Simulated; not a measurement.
# Charge state +1 of V_N-Sr_Al in AlN (P6_3mc)

How does the lattice of AlN (P6_3mc) respond to V_N-Sr_Al at charge +1, and which states lie at the filling edge? The model is a cell of 72 host atoms with 1 site emptied and Sr put on another atom's site.

Calculated with an electronic-structure code; plane-wave PAW DFT, r2SCAN; relaxation and single points of a defect supercell at fixed charge in a uniform background.

## 1. The structure

The cell holds 71 atoms: 35 Al, 35 N and 1 Sr. Its edges and angles: a = 9.320 Å, b = 9.320 Å, c = 9.956 Å, α = 90.0°, β = 90.0°, γ = 120.0°. It derives from AlN (space group P6_3mc). Nearest the centre at fractional (0.667, 0.500, 0.470): Sr57 at 0.94 Å, Al33 at 2.37 Å, N63 at 2.37 Å, Al26 at 2.39 Å, N66 at 2.39 Å, N58 at 2.39 Å, Al34 at 2.39 Å, N59 at 2.92 Å. The cell carries charge +1.

As a file:

```xyz
71
Lattice="9.3196 0.0000 0.0000 -4.6598 8.0710 0.0000 0.0000 0.0000 9.9565" Properties=species:S:1:pos:R:3 pbc="T T T"
Al    1.5533    0.8968    2.4852
Al    0.0000    1.7936    4.9743
N     1.5533    0.8968    4.3848
N     0.0000    1.7936    1.8957
Al    1.5533    0.8968    7.4634
Al    0.0000    1.7936    9.9525
N     1.5533    0.8968    9.3631
N     0.0000    1.7936    6.8739
Al    0.0000    3.5871    2.4852
Al   -1.5533    4.4839    4.9743
N     0.0000    3.5871    4.3848
N    -1.5533    4.4839    1.8957
Al    0.0000    3.5871    7.4634
Al   -1.5533    4.4839    9.9525
N     0.0000    3.5871    9.3631
N    -1.5533    4.4839    6.8739
Al   -1.5533    6.2774    2.4852
Al   -3.1065    7.1742    4.9743
N    -1.5533    6.2774    4.3848
N    -3.1065    7.1742    1.8957
Al   -1.5533    6.2774    7.4634
Al   -3.1065    7.1742    9.9525
N    -1.5533    6.2774    9.3631
N    -3.1065    7.1742    6.8739
Al    4.6598    0.8968    2.4852
Al    3.1065    1.7936    4.9743
N     4.6598    0.8968    4.3848
N     3.1065    1.7936    1.8957
Al    4.6598    0.8968    7.4634
Al    3.1065    1.7936    9.9525
N     4.6598    0.8968    9.3631
N     3.1065    1.7936    6.8739
Al    3.1065    3.5871    2.4852
Al    1.5533    4.4839    4.9743
N     1.5533    4.4839    1.8957
Al    3.1065    3.5871    7.4634
Al    1.5533    4.4839    9.9525
N     3.1065    3.5871    9.3631
N     1.5533    4.4839    6.8739
Al    1.5533    6.2774    2.4852
Al    0.0000    7.1742    4.9743
N     1.5533    6.2774    4.3848
N     0.0000    7.1742    1.8957
Al    1.5533    6.2774    7.4634
Al    0.0000    7.1742    9.9525
N     1.5533    6.2774    9.3631
N     0.0000    7.1742    6.8739
Al    7.7663    0.8968    2.4852
Al    6.2130    1.7936    4.9743
N     7.7663    0.8968    4.3848
N     6.2130    1.7936    1.8957
Al    7.7663    0.8968    7.4634
Al    6.2130    1.7936    9.9525
N     7.7663    0.8968    9.3631
N     6.2130    1.7936    6.8739
Al    6.2130    3.5871    2.4852
Sr    4.6598    4.4839    4.9743
N     6.2130    3.5871    4.3848
N     4.6598    4.4839    1.8957
Al    6.2130    3.5871    7.4634
Al    4.6598    4.4839    9.9525
N     6.2130    3.5871    9.3631
N     4.6598    4.4839    6.8739
Al    4.6598    6.2774    2.4852
Al    3.1065    7.1742    4.9743
N     4.6598    6.2774    4.3848
N     3.1065    7.1742    1.8957
Al    4.6598    6.2774    7.4634
Al    3.1065    7.1742    9.9525
N     4.6598    6.2774    9.3631
N     3.1065    7.1742    6.8739
```

Known beforehand: the electronic dielectric constant, (4.49, 4.49, 4.72), and the static one, (8.15, 8.15, 9.65), computed on the host (DFPT, PBEsol, on the r2SCAN cell), and a cell off the functional's own equilibrium shifts the ionic part.

The cell's shortest repeat is 9.3 Å.

The total moment is held at 1 μB.

## 2. Relaxing the atoms, r2SCAN

Each atom starts 0.05 Å or so off its site in a random direction: a symmetric start keeps its symmetry, and would miss off-centre moves and Jahn–Teller distortions. Forces are taken at one point at (¼, ¼, ¼). The cell holds 1 electron fewer than the neutral one, with a uniform background that keeps it neutral on the whole. The electron count is odd, so at least one spin is unpaired; this run locks the moment at 1 μB.

The input, qp1_M1.relax/input.yaml:

```yaml
crystal:
  lattice:
    - [9.31956554, 9.0e-08, 0.0]
    - [-4.65978284, 8.07098046, 0.0]
    - [0.0, 0.0, 9.95647772]
  atoms:
    - { symbol: Al, position: [0.22222222, 0.11111111, 0.24960167] }
    - { symbol: Al, position: [0.11111111, 0.22222222, 0.49960167] }
    - { symbol: "N", position: [0.22222222, 0.11111111, 0.44039833] }
    - { symbol: "N", position: [0.11111111, 0.22222222, 0.19039833] }
    - { symbol: Al, position: [0.22222222, 0.11111111, 0.74960167] }
    - { symbol: Al, position: [0.11111111, 0.22222222, 0.99960167] }
    - { symbol: "N", position: [0.22222222, 0.11111111, 0.94039833] }
    - { symbol: "N", position: [0.11111111, 0.22222222, 0.69039833] }
    - { symbol: Al, position: [0.22222222, 0.44444444, 0.24960167] }
    - { symbol: Al, position: [0.11111111, 0.55555556, 0.49960167] }
    - { symbol: "N", position: [0.22222222, 0.44444444, 0.44039833] }
    - { symbol: "N", position: [0.11111111, 0.55555556, 0.19039833] }
    - { symbol: Al, position: [0.22222222, 0.44444444, 0.74960167] }
    - { symbol: Al, position: [0.11111111, 0.55555556, 0.99960167] }
    - { symbol: "N", position: [0.22222222, 0.44444444, 0.94039833] }
    - { symbol: "N", position: [0.11111111, 0.55555556, 0.69039833] }
    - { symbol: Al, position: [0.22222222, 0.77777778, 0.24960167] }
    - { symbol: Al, position: [0.11111111, 0.88888889, 0.49960167] }
    - { symbol: "N", position: [0.22222222, 0.77777778, 0.44039833] }
    - { symbol: "N", position: [0.11111111, 0.88888889, 0.19039833] }
    - { symbol: Al, position: [0.22222222, 0.77777778, 0.74960167] }
    - { symbol: Al, position: [0.11111111, 0.88888889, 0.99960167] }
    - { symbol: "N", position: [0.22222222, 0.77777778, 0.94039833] }
    - { symbol: "N", position: [0.11111111, 0.88888889, 0.69039833] }
    - { symbol: Al, position: [0.55555556, 0.11111111, 0.24960167] }
    - { symbol: Al, position: [0.44444444, 0.22222222, 0.49960167] }
    - { symbol: "N", position: [0.55555556, 0.11111111, 0.44039833] }
    - { symbol: "N", position: [0.44444444, 0.22222222, 0.19039833] }
    - { symbol: Al, position: [0.55555556, 0.11111111, 0.74960167] }
    - { symbol: Al, position: [0.44444444, 0.22222222, 0.99960167] }
    - { symbol: "N", position: [0.55555556, 0.11111111, 0.94039833] }
    - { symbol: "N", position: [0.44444444, 0.22222222, 0.69039833] }
    - { symbol: Al, position: [0.55555556, 0.44444444, 0.24960167] }
    - { symbol: Al, position: [0.44444444, 0.55555556, 0.49960167] }
    - { symbol: "N", position: [0.44444444, 0.55555556, 0.19039833] }
    - { symbol: Al, position: [0.55555556, 0.44444444, 0.74960167] }
    - { symbol: Al, position: [0.44444444, 0.55555556, 0.99960167] }
    - { symbol: "N", position: [0.55555556, 0.44444444, 0.94039833] }
    - { symbol: "N", position: [0.44444444, 0.55555556, 0.69039833] }
    - { symbol: Al, position: [0.55555556, 0.77777778, 0.24960167] }
    - { symbol: Al, position: [0.44444444, 0.88888889, 0.49960167] }
    - { symbol: "N", position: [0.55555556, 0.77777778, 0.44039833] }
    - { symbol: "N", position: [0.44444444, 0.88888889, 0.19039833] }
    - { symbol: Al, position: [0.55555556, 0.77777778, 0.74960167] }
    - { symbol: Al, position: [0.44444444, 0.88888889, 0.99960167] }
    - { symbol: "N", position: [0.55555556, 0.77777778, 0.94039833] }
    - { symbol: "N", position: [0.44444444, 0.88888889, 0.69039833] }
    - { symbol: Al, position: [0.88888889, 0.11111111, 0.24960167] }
    - { symbol: Al, position: [0.77777778, 0.22222222, 0.49960167] }
    - { symbol: "N", position: [0.88888889, 0.11111111, 0.44039833] }
    - { symbol: "N", position: [0.77777778, 0.22222222, 0.19039833] }
    - { symbol: Al, position: [0.88888889, 0.11111111, 0.74960167] }
    - { symbol: Al, position: [0.77777778, 0.22222222, 0.99960167] }
    - { symbol: "N", position: [0.88888889, 0.11111111, 0.94039833] }
    - { symbol: "N", position: [0.77777778, 0.22222222, 0.69039833] }
    - { symbol: Al, position: [0.88888889, 0.44444444, 0.24960167] }
    - { symbol: Sr, position: [0.77777778, 0.55555556, 0.49960167] }
    - { symbol: "N", position: [0.88888889, 0.44444444, 0.44039833] }
    - { symbol: "N", position: [0.77777778, 0.55555556, 0.19039833] }
    - { symbol: Al, position: [0.88888889, 0.44444444, 0.74960167] }
    - { symbol: Al, position: [0.77777778, 0.55555556, 0.99960167] }
    - { symbol: "N", position: [0.88888889, 0.44444444, 0.94039833] }
    - { symbol: "N", position: [0.77777778, 0.55555556, 0.69039833] }
    - { symbol: Al, position: [0.88888889, 0.77777778, 0.24960167] }
    - { symbol: Al, position: [0.77777778, 0.88888889, 0.49960167] }
    - { symbol: "N", position: [0.88888889, 0.77777778, 0.44039833] }
    - { symbol: "N", position: [0.77777778, 0.88888889, 0.19039833] }
    - { symbol: Al, position: [0.88888889, 0.77777778, 0.74960167] }
    - { symbol: Al, position: [0.77777778, 0.88888889, 0.99960167] }
    - { symbol: "N", position: [0.88888889, 0.77777778, 0.94039833] }
    - { symbol: "N", position: [0.77777778, 0.88888889, 0.69039833] }
  host:
    repeats: [3, 3, 2]
    atoms:
      - { symbol: Al, position: [0.66666667, 0.33333333, 0.49920333] }
      - { symbol: Al, position: [0.33333333, 0.66666667, 0.99920333] }
      - { symbol: "N", position: [0.66666667, 0.33333333, 0.88079667] }
      - { symbol: "N", position: [0.33333333, 0.66666667, 0.38079667] }
total_charge: 1
basis:
  ecutwfc: 500
  xc_grid: 2
hamiltonian:
  xc: r2scan
  pseudopotentials: { kind: paw, paw: { folder: soft_1 } }
kpoints:
  mp_grid: { grid: [1, 1, 1], shift: [0.25, 0.25, 0.25] }
magnetization:
  spin_polarized: true
  initial_magnetization: 1
  spin_locking: { lock_magnetization: hard }
scf:
  occupations: { method: fixed }
  max_iter: 60
output:
  forces: true
  charged_corrections:
    epsilon: [4.49, 4.49, 4.72]
    static_epsilon: [8.15, 8.15, 9.65]
    defect_position: [0.666667, 0.5, 0.47]
relax:
  f_tol: 0.02
  max_steps: 80
  random_displacement: { amplitude: 0.05, seed: 8855 }
checkpoint:
  write: "../qp1_M1.relax.run"
  compress: false
  write_wavefunctions: true
  write_every: 100000
```

Run with:

```sh
> dft run input.yaml --threads 4 --pin off --max-ram 15073MiB --backend cpu --events-out ev --progress --plain --runs-dir out
```

Numbers of over 12 decimals in the logs are rounded to 6 here.

Log:

```text
[... repeated set-up lines and file paths are left out, and long positions are rounded to six places ...]
Warning: This run holds its total moment fixed (magnetization.spin_locking.lock_magnetization: hard) and mixes its density by anderson or broyden (scf.mixing.algorithm, typed or taken by auto). [...]
Engine: dft, aarch64-unknown-linux-gnu
Pseudopotentials: kind: paw
Pseudopotential: Al, paw, valence charge 3, recommended cutoff 500 eV (meta_gga), soft_1/Al.paw
Pseudopotential: N, paw, valence charge 5, recommended cutoff 500 eV (meta_gga), soft_1/N.paw
Pseudopotential: Sr, paw, valence charge 10, recommended cutoff 500 eV (meta_gga), soft_1/Sr.paw
Functional definition: r2SCAN
  parameter k0 = 0.174
  parameter k1 = 0.065
  parameter a1 = 4.9479
  exchange = r2scan_x(k0 = k0, k1 = k1, a1 = a1)
  correlation = r2scan_c
Crystal: 71 atoms, lattice volume = 748.907 Å³
Basis set: ecut = 500 eV, 18913 PW (Γ), exchange–correlation on 144×144×150 points (8 copies of the dense FFT grid, shifted against one another)
Bands: 216, of which v1, the nominal top of the filled ones, is band 145 counted from 1 (144 counted from 0)
Symmetry: 1 space group operations
k-points: 1
Non-local potential: Al, projectors of the file, l = 0: 2, l = 1: 2, l = 2: 1
Non-local potential: N, projectors of the file, l = 0: 2, l = 1: 2, l = 2: 1
Non-local potential: Sr, projectors of the file, l = 0: 3, l = 1: 2, l = 2: 2
PAW form: soft (Blöchl's): semilocal exchange-correlation on the pseudo side does not see the compensation charge
PAW frozen core: Al, regenerated for the run's functional (the file was generated under x = pbe(κ = 0.804, μ = 0.219515), c = pbe(β = 0.066725))
PAW frozen core: N, regenerated for the run's functional (the file was generated under x = pbe(κ = 0.804, μ = 0.219515), c = pbe(β = 0.066725))
PAW frozen core: Sr, regenerated for the run's functional (the file was generated under x = pbe(κ = 0.804, μ = 0.219515), c = pbe(β = 0.066725))
PAW one-centre angular grid: Al, 302 points (default); XC on 160 Gauss nodes
PAW one-centre angular grid: N, 302 points (default); XC on 160 Gauss nodes
PAW one-centre angular grid: Sr, 302 points (default); XC on 160 Gauss nodes
Initial density: superposition of atomic densities (chi_scale 0.1, normalization cell, long waves kept (reshape's long-wave potential 0.39 eV rms))
Starting moments: Σ|m| = 1 μB on 71 of 71 sites
Initial wavefunctions: pseudopotential atomic-orbital guess
Functional: x = r2scan, c = r2scan; τ floored in thin density (d = 2e-4 eV/Å³)
SCF iter   1: F=—  HF=-36093.491548 eV  |F-HF|=—  |Δ(HF+E_count)|=         —  Δρ=6.88e-2 (↑6.84e-2 ↓6.88e-2)  dr2=1.89e2  dr2_τ=5.00e0  dr2_m=6.03e-2  M=1.000 μB ∫|m|=1.007 μB  β_m=1.20  ethr=3.10e-3  ⟨swp⟩=6.0  Hψ=1706  notcnv=0  defer=136
preconditioner: auto → Resta (q_TF=auto, 2.328 Å⁻¹)  ε∞=3.3  [insulator: Δε(μ)=0.721 eV  Ē_g=15.157 eV  n_scr=156 (ndim 8)  ℏωp=23.0 eV  f_vac=0.000  ε∞_Penn≈3.3]
spin=Collinear: Resta preconditioning applied to the charge; magnetization (m = ρ↑ − ρ↓) channel mixes plain (no charge-response kernel on spin).
SCF iter   2: F=—  HF=-36055.540169 eV  |F-HF|=—  |Δ(HF+E_count)|=    3.80e1  Δρ=3.58e-2 (↑3.58e-2 ↓3.57e-2)  dr2=5.56e1  dr2_τ=3.83e-1  dr2_m=1.17e-3  M=1.000 μB ∫|m|=1.104 μB  β_m=1.20  ethr=3.10e-3  ⟨swp⟩=4.0  Hψ=760  notcnv=0  defer=137  κ⁻¹=1.0e0(r=1)
SCF iter   3: F=—  HF=-36047.978825 eV  |F-HF|=—  |Δ(HF+E_count)|=    7.56e0  Δρ=1.84e-2 (↑1.77e-2 ↓1.84e-2)  dr2=6.90e0  dr2_τ=7.41e-2  dr2_m=4.25e-2  M=1.000 μB ∫|m|=1.165 μB  β_m=1.20  ethr=3.10e-3  ⟨swp⟩=3.5  Hψ=754  notcnv=0  defer=139  κ⁻¹=7.1e-2(r=2)
SCF iter   4: F=—  HF=-36048.595349 eV  |F-HF|=—  |Δ(HF+E_count)|=   6.17e-1  Δρ=1.60e-2 (↑1.20e-2 ↓1.60e-2)  dr2=4.42e0  dr2_τ=4.97e-2  dr2_m=1.54e-1  M=1.000 μB ∫|m|=1.221 μB  β_m=1.20  ethr=2.39e-3  ⟨swp⟩=2.0  Hψ=458  notcnv=0  defer=138  κ⁻¹=1.6e-2(r=3)
SCF iter   5: F=—  HF=-36048.642804 eV  |F-HF|=—  |Δ(HF+E_count)|=   4.75e-2  Δρ=1.03e-2 (↑9.51e-3 ↓1.03e-2)  dr2=2.24e0  dr2_τ=2.02e-2  dr2_m=7.89e-3  M=1.000 μB ∫|m|=1.192 μB  β_m=1.20  ethr=1.53e-3  ⟨swp⟩=2.5  Hψ=555  notcnv=0  defer=139  κ⁻¹=6.9e-3(r=4)
SCF iter   6: F=—  HF=-36048.679842 eV  |F-HF|=—  |Δ(HF+E_count)|=   3.70e-2  Δρ=1.07e-2 (↑4.02e-3 ↓1.07e-2)  dr2=1.46e0  dr2_τ=3.21e-2  dr2_m=1.87e-1  M=1.000 μB ∫|m|=1.263 μB  β_m=1.20  ethr=7.76e-4  ⟨swp⟩=3.0  Hψ=669  notcnv=0  defer=138  κ⁻¹=7.8e-4(r=5)
SCF iter   7: F=—  HF=-36048.723488 eV  |F-HF|=—  |Δ(HF+E_count)|=   4.36e-2  Δρ=9.40e-3 (↑3.18e-3 ↓9.40e-3)  dr2=1.21e0  dr2_τ=1.85e-2  dr2_m=1.35e-1  M=1.000 μB ∫|m|=1.236 μB  β_m=1.20  ethr=5.06e-4  ⟨swp⟩=2.0  Hψ=665  notcnv=0  defer=139  κ⁻¹=5.0e-4(r=6)
SCF iter   8: F=—  HF=-36048.701559 eV  |F-HF|=—  |Δ(HF+E_count)|=   2.19e-2  Δρ=5.45e-3 (↑2.16e-3 ↓5.45e-3)  dr2=3.29e-1  dr2_τ=8.20e-3  dr2_m=5.73e-2  M=1.000 μB ∫|m|=1.201 μB  β_m=1.20  ethr=4.19e-4  ⟨swp⟩=3.0  Hψ=671  notcnv=0  defer=139  κ⁻¹=1.7e-4(r=7)
SCF iter   9: F=—  HF=-36048.720833 eV  |F-HF|=—  |Δ(HF+E_count)|=   1.93e-2  Δρ=1.53e-3 (↑1.10e-3 ↓1.53e-3)  dr2=4.11e-2  dr2_τ=7.01e-4  dr2_m=2.78e-3  M=1.000 μB ∫|m|=1.168 μB  β_m=1.20  ethr=1.14e-4  ⟨swp⟩=2.5  Hψ=593  notcnv=0  defer=139  κ⁻¹=1.4e-4(r=8)
[...]
relax step   9: F+E_penalty+E_count = -36057.34428618 eV  Δ(F+E_penalty+E_count) = -3.837e-4 eV  max|allowed force component| = 3.433e-2 eV/Å  Δτ_max = 0.0061 Å  (8 SCF iters, accepted)
[...]
relax step  10: F+E_penalty+E_count = -36057.34443053 eV  Δ(F+E_penalty+E_count) = -1.443e-4 eV  max|allowed force component| = 1.024e-2 eV/Å  Δτ_max = 0.0037 Å  (7 SCF iters, accepted)
NSCF: frozen V_eff on 1 k-points
the band table was solved once a step of the walk had ended and its energy, with any forces and stress, was formed, with the checks that follow a solve (2405 applications of the Hamiltonian). They found nothing against the state; [...]
iter 1 solved again at ethr=3.12e-12 eV; its pass at ethr=3.10e-3 eV (dr2=9.01e-9 eV) is discarded
SCF iter   1: F=—  HF=-36057.344431 eV  |F-HF|=—  |Δ(HF+E_count)|=         —  Δρ=6.70e-7 (↑6.62e-7 ↓6.70e-7)  dr2=8.99e-9  dr2_τ=1.21e-10  dr2_m=1.19e-10  M=1.000 μB ∫|m|=1.089 μB  β_m=1.20  ethr=3.12e-12  ⟨swp⟩=2.0  Hψ=1206  notcnv=0
SCF iter   2: F=-36057.344431 eV  HF=-36057.344431 eV  |F-HF|=1.31e-9  |Δ(HF+E_count)|=   1.84e-9  Δρ=4.75e-7 (↑4.74e-7 ↓4.75e-7)  dr2=4.79e-9  dr2_τ=5.57e-11  dr2_m=8.60e-12  M=1.000 μB ∫|m|=1.089 μB  ethr=3.11e-12  ⟨swp⟩=2.5  Hψ=730  notcnv=0
SCF 11 converged in 2 iterations: F = -36057.344431 eV  dr2 = 4.79e-9
NSCF: frozen V_eff on 1 k-points
the band table was solved once a step of the walk had ended and its energy, with any forces and stress, was formed, with the checks that follow a solve (1574 applications of the Hamiltonian). They found nothing against the state; [...]
SCF converged after 2 iterations
Stability not checked: this state was not tested for a lower state beside it, because the mixer in use, unlike msr1, does not test its closes by its own steps (another_mixer; see scf.mixing.algorithm and scf.lower_state_search)
Magnetization: 1.0000 μB (145.0000 up, 144.0000 down)
Absolute magnetization: 1.0924 μB (∫|ρ↑−ρ↓|, with the PAW one-centre terms)
Spin contamination: 0.0047 ħ² per cell (⟨S²⟩ above its minimum at these occupations)
Per-site moments (μB) at R_I (Å): [(-0.000193147, 0.774748), (-0.000226108, 0.773442), (0.039907, 0.743248), [... 68 left out ...]
Free energy (F): -36057.344431 eV
Harris-Foulkes:  -36057.344431 eV  (|F-HF|=1.31e-9)
Internal energy: -36057.344431 eV  (E = F + TS)
E sigma→0 (E₀):  -36057.344431 eV
Fermi energy:    8.554770 (↑ 8.554770, ↓ 7.473548) eV
--- Per-component energies (eV) ---
  E_band       = 351.268146
  E_kinetic    = 5763.630057
  E_local      = -8079.503228  (includes V_loc(G=0)·N_el)
  E_nonlocal   = 1762.092601
  E_hartree    = 2938.120632
  E_xc         = -3533.288258
  E_vxc        = -4293.650451  (∫ρ·V_xc dr)
  E_paw        = -23887.788191  (= ΣΔE_a)
  E_vpaw       = -906.422636  (= ΣTr[D̂ρ^β])
  E_aug_tail   = 0.000327  (compensation charges beyond the density's cutoff)
  E_vtau       = 228.880125  (kinetic-family band-sum trace: ∫τ·v_τ [+ j·A + Jᵃ·Aᵃ] dr)
  E_ewald      = -11017.323783
  E_core_change = -3.284588  (= ΣΔE_core)
  E_smearing   = -0.000000  (= −TS)
  E_closure    = -0.000000  (closes the sum)
  E_deformation_potential = 17.483113  (in the stress; not in F)
  Σ components = -36057.344431   (vs F -36057.344431, Δ=0.00e0)
--- Forces (eV/Å), atoms counted from 1 ---
  atom   1  Al    -0.00102803     0.00133991    -0.00070956
  atom   2  Al    -0.00153598     0.00190755    -0.00003684
  [... 23 atoms left out ...]
  atom  26  Al     0.00703772     0.00327267     0.00139904
  [... 6 atoms left out ...]
  atom  33  Al    -0.00141367    -0.00024486    -0.00008735
  atom  34  Al     0.00374347     0.00064263     0.00118637
  [... 1 atom left out ...]
  atom  36  Al     0.00620406     0.00285153    -0.00076947
  [... 20 atoms left out ...]
  atom  57  Sr    -0.00931602    -0.01020706     0.00766016
  atom  58  N      0.00079673    -0.00206047    -0.00152005
  atom  59  N      0.00065633     0.00101822     0.00232662
  [... 3 atoms left out ...]
  atom  63  N     -0.00035372    -0.00080448    -0.00021566
  atom  64  Al    -0.00166044     0.00439671    -0.00382494
  [... 1 atom left out ...]
  atom  66  N     -0.00089261    -0.00121203    -0.00001562
  [... 5 atoms left out ...]
  max |Σ_I F_I| component: 7.84e-3 eV/Å
--- Charged-cell corrections in eV (Makov–Payne, q = +1.000 e, ε = [8.150, 8.150, 9.650]) ---
  F (periodic)     = -36057.344431  (uncorrected; the corrections below are reported, never added to it)
  E_corr1          = +0.262777  (monopole, q²α_M/2ε̄L, of the cell on which ε is isotropic)
  F Makov-Payne    = -36057.081653  (F + E_corr1; no measured alignment; for a localised charge, not one spread in a band: unchecked)
  no potential alignment in this run, which stands beside a crystal: run the host's input off dft write-host-input, and read the two finished runs by dft place-levels (neither reads a slab, a wire or a sheet, whose cell leaves a vacuum)
--- Band table (eV) ---
  k-point 0 ↑: bands = ["-26.0648", "-8.7568", "-8.6387", "-8.5540", [... 208 left out ...] "17.8939", "17.9376", "17.9923", "18.0371"]
  k-point 0 ↓: bands = ["-25.9972", "-8.7445", "-8.6110", "-8.5135", [... 208 left out ...] "17.9061", "17.9551", "18.0047", "18.0607"]
--- Relaxed structure (10 steps of the walk, 9 accepted, 0 SCFs on fresh bases) ---
  F+E_penalty+E_count = -36057.34443053 eV   max|allowed force component| = 1.024e-2 eV/Å
  atoms:
    - { symbol: Al, position: [0.222159, 0.111508, 0.250929] }
    - { symbol: Al, position: [0.107868, 0.220648, 0.499872] }
    [... 23 atoms left out ...]
    - { symbol: Al, position: [0.425020, 0.197943, 0.510490] }
    [... 6 atoms left out ...]
    - { symbol: Al, position: [0.555812, 0.444870, 0.178955] }
    - { symbol: Al, position: [0.424699, 0.559882, 0.510206] }
    [... 1 atom left out ...]
    - { symbol: Al, position: [0.553634, 0.443735, 0.765410] }
    [... 20 atoms left out ...]
    - { symbol: Sr, position: [0.727492, 0.532321, 0.481067] }
    - { symbol: N, position: [0.900626, 0.432343, 0.431597] }
    - { symbol: N, position: [0.782986, 0.558521, 0.190898] }
    [... 3 atoms left out ...]
    - { symbol: N, position: [0.773884, 0.553788, 0.722421] }
    - { symbol: Al, position: [0.895111, 0.786526, 0.246393] }
    [... 1 atom left out ...]
    - { symbol: N, position: [0.902147, 0.804867, 0.431197] }
    [... 5 atoms left out ...]
```

It took 4.8 min on 4 threads of Arm Neoverse V2, shared host; peak memory 2.7 GiB; 19 min of CPU time.

[end of part 1 of 2]

[Logs are printed without paths, hosts, clocks, repeated set-up lines and the standing remarks that a program may print on its own settings, such as how far it seeks lower states.]

[Hosts, paths, dates, database ids (printed as entryN), source tags and the programs' standing remarks are cut or masked in the printed files.]

[A defect's name tells the site on which it was built; relaxed atoms can leave that site.]

[For some hosts the program warned that the k-mesh of the response run may be too coarse for force constants and the static dielectric constant; such warnings are not shown here.]
